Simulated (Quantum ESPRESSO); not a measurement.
**Bands by layer and vacuum level of trilayer T-SnS2**

How far below the vacuum do the levels of trilayer T-SnS2 lie, and where along the normal do they sit?

Method: DFT, PBEsol, plane waves, ultrasoft GBRV pseudopotentials, scalar-relativistic, in the first sound run; inputs show where later runs differ, in Quantum ESPRESSO 7.5.

The database entry behind the starting cell differs from later determinations by our own check (c about 0.5 % short), so it need not match the best structure at ambient conditions.

**1. The structure**

Symmetry: P-3m1, No. 164, trigonal system. Conventional cell: a = 3.639 Å, b = 3.639 Å, c = 5.868 Å, α = 90.00°, β = 90.00°, γ = 120.00°. Sn has 6 S at 2.56 Å nearest. S has 3 Sn at 2.56 Å nearest. Farther neighbours and most contacts between anions are not listed.

**2. The crystal that the slab is cut from**

The crystal itself, as given and without relaxation, is the reference for what the surface changes.

Input file scf.in:

```
&control
  calculation = 'scf'
  prefix = 'pes'
  outdir = './tmp'
  pseudo_dir = './pp'
  tprnfor = .true.
  tstress = .true.
/
&system
  ibrav = 0
  nat = 3
  ntyp = 2
  ecutwfc = 40.0
  ecutrho = 200.0
  occupations = 'smearing'
  nbnd = 17
  smearing = 'fd'
  degauss = 0.00147
/
&electrons
  conv_thr = 1.8e-08
  mixing_beta = 0.5
  electron_maxstep = 120
/
ATOMIC_SPECIES
Sn 118.7100 sn_pbesol_v1.4.uspp.F.UPF
S 32.0600 s_pbesol_v1.4.uspp.F.UPF
CELL_PARAMETERS angstrom
 3.639000000 0.000000000 0.000000000
 -1.819500000 3.151466444 0.000000000
 0.000000000 0.000000000 5.868000000
ATOMIC_POSITIONS crystal
Sn 0.000000000 0.000000000 0.000000000
S 0.666666667 0.333333333 0.750000000
S 0.333333333 0.666666667 0.250000000
K_POINTS automatic
6 6 4 0 0 0
```

Started as:

```
$ OMP_NUM_THREADS=1 mpirun -n 4 pw.x -nk 4 -in scf.in > scf.out
```

What it wrote:

```text
Program PWSCF v.7.5 starts

     This program is part of the open-source Quantum ESPRESSO suite
     for quantum simulation of materials; please cite
         "P. Giannozzi et al., J. Phys.:Condens. Matter 21 395502 (2009);
         "P. Giannozzi et al., J. Phys.:Condens. Matter 29 465901 (2017);
         "P. Giannozzi et al., J. Chem. Phys. 152 154105 (2020);
          URL
     in publications or presentations arising from this work. More details at

     Parallel version (MPI & OpenMP), running on       4 processor cores
     Number of MPI processes:                 4
     Threads/MPI process:                     1

     MPI processes distributed on     1 nodes
     18807 MiB available memory on the printing compute node when the environment starts

     Current dimensions of program PWSCF are:
     Max number of different atomic species (ntypx) = 10
     Max number of k-points (npk) =  40000
     Max angular momentum in pseudopotentials (lmaxx) =  4
     Message from routine setup:
     using ibrav=0 with symmetry is DISCOURAGED, use correct ibrav instead

     K-points division:     npool     =       4
     Subspace diagonalization in iterative solution of the eigenvalue problem:
     a serial algorithm will be used

     G-vector sticks info
     --------------------
     sticks:   dense  smooth     PW     G-vecs:    dense   smooth      PW
     Sum         649     511    163                21745    15531    2635

     Using Slab Decomposition

     bravais-lattice index     =            0
     lattice parameter (alat)  =       6.8767  a.u.
     unit-cell volume          =     454.1313 (a.u.)^3
     number of atoms/cell      =            3
     number of atomic types    =            2
     number of electrons       =        26.00
     number of Kohn-Sham states=           17
     kinetic-energy cutoff     =      40.0000  Ry
     charge density cutoff     =     200.0000  Ry
     scf convergence threshold =      1.8E-08
     mixing beta               =       0.5000
     number of iterations used =            8  plain     mixing
     Exchange-correlation= SLA  PW   PSX  PSC
                           (   1   4  10   8   0   0   0)

     celldm(1)=   6.876713  celldm(2)=   0.000000  celldm(3)=   0.000000
     celldm(4)=   0.000000  celldm(5)=   0.000000  celldm(6)=   0.000000

     crystal axes: (cart. coord. in units of alat)
               a(1) = (   1.000000   0.000000   0.000000 )
               a(2) = (  -0.500000   0.866025   0.000000 )
               a(3) = (   0.000000   0.000000   1.612531 )

     reciprocal axes: (cart. coord. in units 2 pi/alat)
               b(1) = (  1.000000  0.577350 -0.000000 )
               b(2) = (  0.000000  1.154701  0.000000 )
               b(3) = (  0.000000 -0.000000  0.620143 )

     PseudoPot. # 1 for Sn read from file:
     ./pp/sn_pbesol_v1.4.uspp.F.UPF
     Pseudo is Ultrasoft + core correction, Zval = 14.0
     Generated by new atomic code, or converted to UPF format
     Using radial grid of  891 points,  6 beta functions with:
                l(1) =   0
                l(2) =   0
                l(3) =   1
                l(4) =   1
                l(5) =   2
                l(6) =   2
     Q(r) pseudized with  8 coefficients,  rinner =    1.350   1.350   1.350
                                                       1.350   1.350

     PseudoPot. # 2 for S  read from file:
     ./pp/s_pbesol_v1.4.uspp.F.UPF
     Pseudo is Ultrasoft + core correction, Zval =  6.0
     Generated by new atomic code, or converted to UPF format
     Using radial grid of  907 points,  6 beta functions with:
                l(1) =   0
                l(2) =   0
                l(3) =   1
                l(4) =   1
                l(5) =   2
                l(6) =   2
     Q(r) pseudized with  8 coefficients,  rinner =    1.300   1.300   1.300
                                                       1.300   1.300

     atomic species   valence    mass     pseudopotential
     Sn               14.00   118.71000     Sn( 1.00)
     S                 6.00    32.06000     S ( 1.00)

     12 Sym. Ops., with inversion, found

   Cartesian axes

     site n.     atom                  positions (alat units)
         1        Sn     tau(   1) = (   0.0000000   0.0000000   0.0000000  )
         2        S      tau(   2) = (   0.5000000   0.2886751   1.2093982  )
         3        S      tau(   3) = (  -0.0000000   0.5773503   0.4031327  )

     number of k points=    24  Fermi-Dirac smearing, width (Ry)=  0.0015
                       cart. coord. in units 2pi/alat
        k(    1) = (   0.0000000   0.0000000   0.0000000), wk =   0.0138889
        k(    2) = (   0.0000000   0.0000000   0.1550358), wk =   0.0277778
        k(    3) = (   0.0000000   0.0000000  -0.3100716), wk =   0.0138889
        k(    4) = (   0.0000000   0.1924501   0.0000000), wk =   0.0833333
        k(    5) = (   0.0000000   0.1924501   0.1550358), wk =   0.0833333
        k(    6) = (   0.0000000   0.1924501  -0.3100716), wk =   0.0833333
        k(    7) = (   0.0000000   0.3849002   0.0000000), wk =   0.0833333
        k(    8) = (   0.0000000   0.3849002   0.1550358), wk =   0.0833333
        k(    9) = (   0.0000000   0.3849002  -0.3100716), wk =   0.0833333
        k(   10) = (   0.0000000  -0.5773503   0.0000000), wk =   0.0416667
        k(   11) = (   0.0000000  -0.5773503   0.1550358), wk =   0.0833333
        k(   12) = (   0.0000000  -0.5773503  -0.3100716), wk =   0.0416667
        k(   13) = (   0.1666667   0.2886751   0.0000000), wk =   0.0833333
        k(   14) = (   0.1666667   0.2886751   0.1550358), wk =   0.1666667
        k(   15) = (   0.1666667   0.2886751  -0.3100716), wk =   0.0833333
        k(   16) = (   0.1666667   0.4811252   0.0000000), wk =   0.1666667
        k(   17) = (   0.1666667   0.4811252   0.1550358), wk =   0.1666667
        k(   18) = (   0.1666667   0.4811252  -0.3100716), wk =   0.1666667
        k(   19) = (   0.3333333   0.5773503   0.0000000), wk =   0.0277778
        k(   20) = (   0.3333333   0.5773503   0.1550358), wk =   0.0555556
        k(   21) = (   0.3333333   0.5773503  -0.3100716), wk =   0.0277778
        k(   22) = (   0.0000000   0.1924501  -0.1550358), wk =   0.0833333
        k(   23) = (   0.0000000   0.3849002  -0.1550358), wk =   0.0833333
        k(   24) = (  -0.1666667   0.4811252  -0.1550358), wk =   0.1666667

     Dense  grid:    21745 G-vectors     FFT dimensions: (  32,  32,  50)

     Smooth grid:    15531 G-vectors     FFT dimensions: (  27,  27,  45)

     Estimated max dynamical RAM per process >      37.36 MB

[...]
total cpu time spent up to now is        1.8 secs

     total energy              =    -207.02095471 Ry
     estimated scf accuracy    <       0.00617405 Ry

     iteration #  4     ecut=    40.00 Ry     beta= 0.50
     Davidson diagonalization with overlap
     ethr =  2.37E-05,  avg # of iterations =  5.7

     total cpu time spent up to now is        2.3 secs

     total energy              =    -207.02177756 Ry
     estimated scf accuracy    <       0.00093479 Ry

     iteration #  5     ecut=    40.00 Ry     beta= 0.50
     Davidson diagonalization with overlap
     ethr =  3.60E-06,  avg # of iterations =  3.9

     total cpu time spent up to now is        2.7 secs

     total energy              =    -207.02198820 Ry
     estimated scf accuracy    <       0.00009976 Ry

     iteration #  6     ecut=    40.00 Ry     beta= 0.50
     Davidson diagonalization with overlap
     ethr =  3.84E-07,  avg # of iterations =  4.2

     total cpu time spent up to now is        3.2 secs

     total energy              =    -207.02203266 Ry
     estimated scf accuracy    <       0.00000740 Ry

     iteration #  7     ecut=    40.00 Ry     beta= 0.50
     Davidson diagonalization with overlap
     ethr =  2.85E-08,  avg # of iterations =  5.1

     total cpu time spent up to now is        3.7 secs

     total energy              =    -207.02203404 Ry
     estimated scf accuracy    <       0.00000571 Ry

     iteration #  8     ecut=    40.00 Ry     beta= 0.50
     Davidson diagonalization with overlap
     ethr =  2.20E-08,  avg # of iterations =  2.0

     total cpu time spent up to now is        4.1 secs

     total energy              =    -207.02203587 Ry
     estimated scf accuracy    <       0.00000045 Ry

     iteration #  9     ecut=    40.00 Ry     beta= 0.50
     Davidson diagonalization with overlap
     ethr =  1.75E-09,  avg # of iterations =  4.1

     total cpu time spent up to now is        4.5 secs

     total energy              =    -207.02203595 Ry
     estimated scf accuracy    <       0.00000014 Ry

     iteration # 10     ecut=    40.00 Ry     beta= 0.50
     Davidson diagonalization with overlap
     ethr =  5.56E-10,  avg # of iterations =  2.1

     total cpu time spent up to now is        4.9 secs

     End of self-consistent calculation

          k = 0.0000 0.0000 0.0000 (  1943 PWs)   bands (ev):

   -14.3038 -14.3038 -14.2583 -14.2290 -14.2290  -7.3131  -5.1859   0.8663
     5.9370   5.9370   6.2197   6.2197   6.6045   8.4634  10.1113  11.9419
    11.9419

          k = 0.0000 0.0000 0.1550 (  1888 PWs)   bands (ev):

   -14.3038 -14.3038 -14.2580 -14.2289 -14.2289  -7.2327  -5.3746   1.3462
     5.5622   5.8855   5.8855   6.2977   6.2977   9.1814  10.1568  11.8041
    11.8041

          k = 0.0000 0.0000-0.3101 (  1918 PWs)   bands (ev):

   -14.3038 -14.3038 -14.2579 -14.2289 -14.2289  -7.1378  -5.5699   1.9900
     4.6029   5.8487   5.8487   6.3615   6.3615   9.6578  10.1924  11.6750
    11.6750

          k = 0.0000 0.1925 0.0000 (  1922 PWs)   bands (ev):

   -14.3223 -14.2882 -14.2472 -14.2374 -14.2268  -6.9982  -4.9730   0.9278
     4.0116   5.1510   5.1597   6.4652   6.5563   9.4503  10.9456  12.0022
    12.4340

          k = 0.0000 0.1925 0.1550 (  1933 PWs)   bands (ev):

   -14.3224 -14.2883 -14.2472 -14.2373 -14.2268  -6.9188  -5.1473   1.2275
     4.2819   5.0569   5.2512   5.9025   6.3097   9.2459  11.2341  12.4182
    12.5853

          k = 0.0000 0.1925-0.3101 (  1944 PWs)   bands (ev):

   -14.3224 -14.2882 -14.2470 -14.2373 -14.2268  -6.8260  -5.3300   1.6426
     4.2417   4.9917   5.2649   5.4406   6.3055   9.3792  11.3285  12.3950
    12.5419

          k = 0.0000 0.3849 0.0000 (  1942 PWs)   bands (ev):

   -14.3655 -14.2709 -14.2616 -14.2118 -14.2083  -6.1345  -4.5946   0.3549
     2.5473   3.8204   4.3097   6.1044   6.3778   8.6488  11.1794  12.7284
    12.7773

          k = 0.0000 0.3849 0.1550 (  1937 PWs)   bands (ev):

   -14.3656 -14.2709 -14.2617 -14.2117 -14.2083  -6.0625  -4.7062   0.2388
     2.7740   4.1857   4.4008   5.7516   6.1846   8.2464  11.3839  13.1336
    13.2310

          k = 0.0000 0.3849-0.3101 (  1948 PWs)   bands (ev):

[...]
13.3046

          k = 0.0000-0.5774 0.0000 (  1950 PWs)   bands (ev):

[...]
12.6376

          k = 0.0000-0.5774 0.1550 (  1954 PWs)   bands (ev):

[...]
13.0306

          k = 0.0000-0.5774-0.3101 (  1940 PWs)   bands (ev):

[...]
12.8281

          k = 0.1667 0.2887 0.0000 (  1935 PWs)   bands (ev):

[...]
12.9706

          k = 0.1667 0.2887 0.1550 (  1943 PWs)   bands (ev):

[...]
13.3473

          k = 0.1667 0.2887-0.3101 (  1952 PWs)   bands (ev):

[...]
12.9452

          k = 0.1667 0.4811 0.0000 (  1942 PWs)   bands (ev):

[...]
13.2642

          k = 0.1667 0.4811 0.1550 (  1947 PWs)   bands (ev):

[...]
13.4583

          k = 0.1667 0.4811-0.3101 (  1942 PWs)   bands (ev):

[...]
12.8768

          k = 0.3333 0.5774 0.0000 (  1965 PWs)   bands (ev):

[...]
14.2848

          k = 0.3333 0.5774 0.1550 (  1947 PWs)   bands (ev):

[...]
13.9536

          k = 0.3333 0.5774-0.3101 (  1920 PWs)   bands (ev):

   -14.3287 -14.3287 -14.2286 -14.2286 -14.2030  -4.7290  -4.7290  -0.6293
     2.4210   2.4210   2.9164   6.2369   6.2369   9.6344  11.8499  11.8499
    13.5960

          k = 0.0000 0.1925-0.1550 (  1933 PWs)   bands (ev):

   -14.3224 -14.2882 -14.2471 -14.2374 -14.2268  -6.9196  -5.1476   1.3023
     3.9655   5.0473   5.1624   6.1599   6.4640   9.6056  11.0801  12.1015
    12.2540

          k = 0.0000 0.3849-0.1550 (  1937 PWs)   bands (ev):

   -14.3656 -14.2709 -14.2616 -14.2117 -14.2083  -6.0654  -4.7114   0.4734
     2.2837   4.0509   4.3671   6.2472   6.2582   8.7044  11.1727  12.4655
    12.8863

          k =-0.1667 0.4811-0.1550 (  1947 PWs)   bands (ev):

   -14.3648 -14.2873 -14.2559 -14.2140 -14.1952  -5.3852  -4.5813  -0.2676
     2.0957   3.4020   3.9484   5.4311   6.1582   8.9718  11.8358  12.8906
    12.9957

     the Fermi energy is     7.2165 ev

!    total energy              =    -207.02203599 Ry
     estimated scf accuracy    <          2.0E-09 Ry
     smearing contrib. (-TS)   =      -0.00000000 Ry
     internal energy E=F+TS    =    -207.02203599 Ry

     The total energy is F=E-TS. E is the sum of the following terms:
     one-electron contribution =     -90.33250545 Ry
     hartree contribution      =      60.25212523 Ry
     xc contribution           =     -59.36896836 Ry
     ewald contribution        =    -117.57268741 Ry

     convergence has been achieved in  10 iterations

     Forces acting on atoms (cartesian axes, Ry/au):

     atom    1 type  1   force =     0.00000000    0.00000000    0.00000000
     atom    2 type  2   force =     0.00000000    0.00000000   -0.00364828
     atom    3 type  2   force =     0.00000000    0.00000000    0.00364828

     Total force =     0.005159     Total SCF correction =     0.000119

     Computing stress (Cartesian axis) and pressure

          total   stress  (Ry/bohr**3)                   (kbar)     P=       11.67
   0.00007855  -0.00000000   0.00000000           11.55       -0.00        0.00
  -0.00000000   0.00007855   0.00000000           -0.00       11.55        0.00
   0.00000000   0.00000000   0.00008098            0.00        0.00       11.91

     XML data file, charge density, pseudopotentials, collected wavefunctions

     Called by init_run:

     Called by electrons:

     Called by c_bands:

     Called by *egterg:

     Called by h_psi:
                                        0.00s GPU  (     242 calls)

     General routines

     Parallel routines

=------------------------------------------------------------------------------=
   JOB DONE.
=------------------------------------------------------------------------------=
```

Elapsed: 5.9 s, on 4 MPI ranks of Arm Neoverse V1, shared host.

A gap read on the k-mesh alone can miss the band edges.

Numbers from this step:

| Property | Result |
| --- | --- |
| free energy | -2816.6783 eV |
| Fermi energy | 7.216 eV |
| pressure | 1.167 GPa |
| gap on the k-mesh | 1.365 eV |

At this level the gap is 1.37 eV on the k-mesh of the self-consistent run, which can miss the band edges.

(Part 1 of 7 ends here.)

[Logs are printed without paths, hosts, clocks, repeated set-up lines and the standing remarks that a program may print on its own settings, such as how far it seeks lower states.]

[Hosts, paths, dates, database ids (printed as entryN), source tags and the programs' standing remarks are cut or masked in the printed files.]

[Maps of the electrostatic potential energy from the unnamed code leave out the sawtooth potential of an applied field or a dipole correction, so their vacuum need not be flat; work functions include it.]
